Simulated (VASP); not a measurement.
# Silicon: extrapolating the G₀W₀ gap and valence edge with the 1/N law

A G₀W₀ calculation sums over empty states, and its cost climbs steeply with their number. For silicon in the diamond structure two affordable runs exist, with 96 and 192 bands. If the law of convergence is known, they should predict both a larger run with 344 bands and the limit of a complete basis.

The runs start from LDA orbitals. The starting structure of one or more of them came from the Crystallography Open Database, and the atoms were relaxed in LDA with the cell held fixed. The shift $\Delta_v$ is the quasiparticle energy of the valence top less its Kohn-Sham energy.

| quantity | symbol | value | unit | origin |
| --- | --- | --- | --- | --- |
| k-point mesh of the calculation | $\mathbf{k}$ | 4×4×4 | – | setting of the run |
| band edges on the mesh: valence top, conduction bottom (fractional k); the true edges may lie off the mesh | $\mathbf{k}_v, \mathbf{k}_c$ | (0, 0, 0), (0.5, 0.5, 0) | – | computed [1] |
| Kohn-Sham gap on the mesh | $E_g^{KS}$ | 0.5778 | eV | computed [1] |
| bands, run 1 | $N_1$ | 96 | – | setting of the run |
| screening cutoff, run 1 | $E^\chi_1$ | 100 | eV | setting of the run |
| quasiparticle gap on the mesh, run 1 | $E_{g,1}$ | 1.066 | eV | computed [1] |
| shift of the valence top, run 1 | $\Delta_{v,1}$ | −0.279 | eV | computed [1] |
| bands, run 2 | $N_2$ | 192 | – | setting of the run |
| screening cutoff, run 2 | $E^\chi_2$ | 160 | eV | setting of the run |
| quasiparticle gap on the mesh, run 2 | $E_{g,2}$ | 1.160 | eV | computed [1] |
| shift of the valence top, run 2 | $\Delta_{v,2}$ | −0.447 | eV | computed [1] |
| bands, run 3 | $N_3$ | 344 | – | setting of the run |
| screening cutoff, run 3 | $E^\chi_3$ | 240 | eV | setting of the run |

[1] Computed: VASP 6.6.1, plane waves and PAW, G0W0 on LDA.

## A student's solution for the valence edge

*This solution contains a mistake.*

The error of a truncated basis falls as $1/N$, so

$$\Delta_v(N)=\Delta_{v,\infty}+\frac{b_v}{N}.$$

For the larger run $1/N_2=1/192\approx0.005$. This is very small, so the last term can be dropped and run 2 is converged:

$$\Delta_{v,\infty}=\Delta_{v,2}=-0.447\ \text{eV}.$$

## A slow tail is not a small one

*Comments of a tutor.*

The law is right, but dropping its last term is not. The number $1/N_2$ is small, yet it multiplies an energy $b_v$ that the solution never worked out. An error that falls only as the inverse of the basis size is halved, not removed, when the basis is doubled.

The data give the warning. Between the runs the valence edge moved by 0.168 eV. Since $N_2=2N_1$, run 2 keeps half the error of run 1, so what remains is as large as the step just seen.

## The Coulomb hole at short range

In atomic units, the correlation part of the self-energy is

$$\langle n|\Sigma_c|n\rangle=\sum_{m}^{\text{empty}}\sum_s\frac{|w^s_{nm}|^2}{\varepsilon_n-\varepsilon_m-\Omega_s}+\sum_{m}^{\text{occ.}}\sum_s\frac{|w^s_{nm}|^2}{\varepsilon_n-\varepsilon_m+\Omega_s},$$

where $\Omega_s$ are the excitation energies of the electron system and $w^s_{nm}$ couples excitation $s$ to the transition $n\to m$. At large wavenumber $G$ the second sum is negligible, because occupied states have little weight there. Three approximations give the tail of the first.

First, the response $\chi=\chi_0/(1-v\chi_0)$, with $v=4\pi/G^2$, is replaced by $\chi_0$. Second, the electrons of local density $n$ are treated as initially at rest, so that a kick $G$ costs $\Omega=G^2/2$:

$$\chi_0(G,\omega)=n\left[\frac{1}{\omega-\Omega}-\frac{1}{\omega+\Omega}\right],\qquad \chi_0(G,0)=-\frac{4n}{G^2}.$$

The static screened part of $W$ is then

$$v^2\chi_0=-\frac{64\pi^2n}{G^6}.$$

Third, the high empty states are free-electron-like, $\varepsilon_m=G^2/2$, and $\varepsilon_n$ is neglected beside them. Each wavenumber contributes

$$\frac{v^2n}{-G^2/2-G^2/2}=-\frac{16\pi^2n}{G^6}.$$

A static Coulomb hole, half the screened part of $W$, would give twice this. The recoil energy of the electron changes the coefficient but not the power.

The terms missing above a cutoff $G_c$ add up to

$$\delta\Sigma=-\int_{G_c}^{\infty}\frac{4\pi G^2\,dG}{(2\pi)^3}\,\frac{16\pi^2\bar n}{G^6}
=-8\bar n\int_{G_c}^{\infty}\frac{dG}{G^4}=-\frac{8\bar n}{3G_c^3}.$$

Here $\bar n=\int|\psi_n|^2\,n\,d^3r$ is the density that the state samples.

## From cutoff to number of bands

In a cell of volume $V$ the free-electron states below $E_c=G_c^2/2$ number

$$N=\frac{V}{(2\pi)^3}\,\frac{4\pi G_c^3}{3}=\frac{V(2E_c)^{3/2}}{6\pi^2}.$$

Hence $\delta\Sigma=-4\bar nV/(9\pi^2N)$. With the quasiparticle renormalisation factor $Z$, the truncated sum gives

$$\Delta(N)=\Delta_\infty+\frac{b_n}{N},\qquad b_n=Z\,\frac{4\bar nV}{9\pi^2}>0.$$

Both edges therefore sink as the basis grows. For the gap the coefficient is $b=b_c-b_v$, which vanishes only if the two edges have equal coefficients.

The law needs bands and screening cutoff to rise together. If only one is raised, the other still cuts the sum and the result settles on a false plateau. The runs meet this condition: from run 2 to run 3 the cutoff grows by a factor 1.5, whose 3/2 power is about 1.8, and so does the number of bands.

## Two runs fix the line

The variable $1/N$ changes between the runs by

$$\delta x=\frac1{N_1}-\frac1{N_2}=\frac1{96}-\frac1{192}=0.005208.$$

For the gap, the coefficient and the limit are

$$b=\frac{E_{g,1}-E_{g,2}}{\delta x}=\frac{1.066-1.160}{0.005208}\ \text{eV}=-18.0\ \text{eV},$$

$$E_{g,\infty}=E_{g,2}-\frac{b}{N_2}=1.160\ \text{eV}+\frac{18.0\ \text{eV}}{192}=1.254\ \text{eV}.$$

For the valence edge they are

$$b_v=\frac{\Delta_{v,1}-\Delta_{v,2}}{\delta x}=\frac{-0.279+0.447}{0.005208}\ \text{eV}=32.3\ \text{eV},$$

$$\Delta_{v,\infty}=\Delta_{v,2}-\frac{b_v}{N_2}=-0.447\ \text{eV}-\frac{32.3\ \text{eV}}{192}=-0.615\ \text{eV}.$$

This replaces the student's −0.447 eV. The positive sign of $b_v$ is the one derived.

For run 3 the same lines give

$$E_{g,3}=E_{g,\infty}+\frac{b}{N_3}=1.254\ \text{eV}-\frac{18.0\ \text{eV}}{344}=1.202\ \text{eV},$$

$$\Delta_{v,3}=\Delta_{v,\infty}+\frac{b_v}{N_3}=-0.615\ \text{eV}+\frac{32.3\ \text{eV}}{344}=-0.521\ \text{eV}.$$

The predicted change of the gap from run 2 is

$$\delta=E_{g,3}-E_{g,2}=1.202\ \text{eV}-1.160\ \text{eV}=0.042\ \text{eV}.$$

The share of the valence edge's drift that is left in the gap is

$$\left|\frac{b}{b_v}\right|=\frac{18.0}{32.3}=0.56.$$

The conduction edge thus sinks a little less than half as fast as the valence edge. This fits the derivation if the conduction state samples a lower density, which is plausible: the valence top is concentrated on the bonds, while the conduction state reaches further into the open parts of the lattice.

| step | symbol | value | unit |
| --- | --- | --- | --- |
| change of the variable between the runs | $\delta x$ | 0.005208 | – |
| coefficient for the gap | $b$ | −18.0 | eV |
| limit of the gap | $E_{g,\infty}$ | 1.254 | eV |
| coefficient for the valence edge | $b_v$ | 32.3 | eV |
| limit of the valence shift | $\Delta_{v,\infty}$ | −0.615 | eV |
| predicted gap of run 3 | $E_{g,3}$ | 1.202 | eV |
| predicted valence shift of run 3 | $\Delta_{v,3}$ | −0.521 | eV |
| predicted change from run 2 | $\delta$ | 0.042 | eV |
| share of the valence edge's drift that is left in the gap | $∣b/b_v∣$ | 0.56 | – |

## The line against the 344-band run

The reference is the third G₀W₀ run itself, so the comparison tests the law of convergence and not the G₀W₀ approximation.

| quantity | estimate | reference | unit | estimate less reference |
| --- | --- | --- | --- | --- |
| gap, against run 3 | 1.202 | 1.200 (a) | eV | +0.0020 |
| change from run 2 | 0.042 | 0.040 (a) | eV | +0.0020 |
| valence shift of run 3 | −0.521 | −0.539 (a) | eV | +0.018 |

(a) Full calculation, as in [1].

The gap agrees: a difference of 0.002 eV is comparable with the accumulated rounding of the printed values. The change from run 2 is the same test in another form.

The valence edge does not agree as well. The computed edge sinks by 0.092 eV from run 2 to run 3, where the line allows 0.074 eV, so the true drift is about a quarter larger. Because the gap is nearly right, the conduction edge must also lie below its line, by 0.020 eV. The good gap therefore rests on a cancellation: the gap behaves as if the runs were in the asymptotic range, while the single edges do not.

Neglected screening has the right sign to explain this, since it weakens the contributions at lower $G$ and makes the early slope too small. Its relative size is $|v\chi_0|=16\pi n/G^4$. At silicon's mean valence density, roughly 0.03 electrons per cubic bohr, this is only a few per cent at the 100 eV cutoff, too little for the whole miss. A conjecture for the rest is that the high states are not yet free-electron-like near the nuclei, where their description also depends on the PAW potentials.

The two small runs thus predict a gap of 1.202 eV for the third run and 1.254 eV for the complete basis, and the test supports the second figure to about a hundredth of an electronvolt. The valence limit of −0.615 eV is less secure. Run 3 covers less than half of the remaining distance in $1/N$, so if its steeper slope persists, the limit lies about 0.04 eV lower.

Both limits belong to these potentials and this 4×4×4 mesh. The mesh gap runs from Γ to X, whereas silicon's conduction minimum lies between them, so 1.254 eV is not a value to hold against the measured indirect gap.

Wall times in the study that this comes from, which may hold more runs than are used here (VASP, Si, 2 atoms), all on 8 MPI ranks of AMD EPYC 7R43 (Zen 3), shared host:

| run | level | k-mesh | cutoff | bands | screening cutoff | runs | wall time |
| --- | --- | --- | --- | --- | --- | --- | --- |
| relaxation of atoms | LDA | 8×8×8 | 350 eV | – | – | 1 | 2 s |
| SCF and bands | LDA | 8×8×8 to 10×10×10 | 350 eV to 500 eV | – | – | 4 | 5.2 to 7.6 s each |
| SCF and bands | PBE | 8×8×8 | 350 eV | – | – | 1 | 6 s |
| SCF and bands | r2SCAN | 8×8×8 | 350 eV | – | – | 1 | 20 s |
| cell relaxation | LDA | 8×8×8 | 450 eV | – | – | 2 | 2.4 to 4.2 s each |
| SCF | LDA | 4×4×4 to 8×8×8 | 300 eV to 350 eV | – | – | 4 | 1.4 to 2 s each |
| SCF and bands | HSE06 | 5×5×5 | 350 eV | – | – | 1 | 95 s |
| SCF and bands | PBE0 | 5×5×5 | 350 eV | – | – | 1 | 76 s |
| SCF and bands | – | 5×5×5 | 350 eV | – | – | 1 | 87 s |
| empty bands | LDA | 4×4×4 | 300 eV | – | – | 3 | 1.8 to 2.2 s each |
| G0W0 | LDA | 4×4×4 | 300 eV | 96 to 344 | 100 eV to 240 eV | 3 | 9.6 to 46 s each |

Each time is that of one step. Some steps read the files of earlier runs, which need not all be listed here.
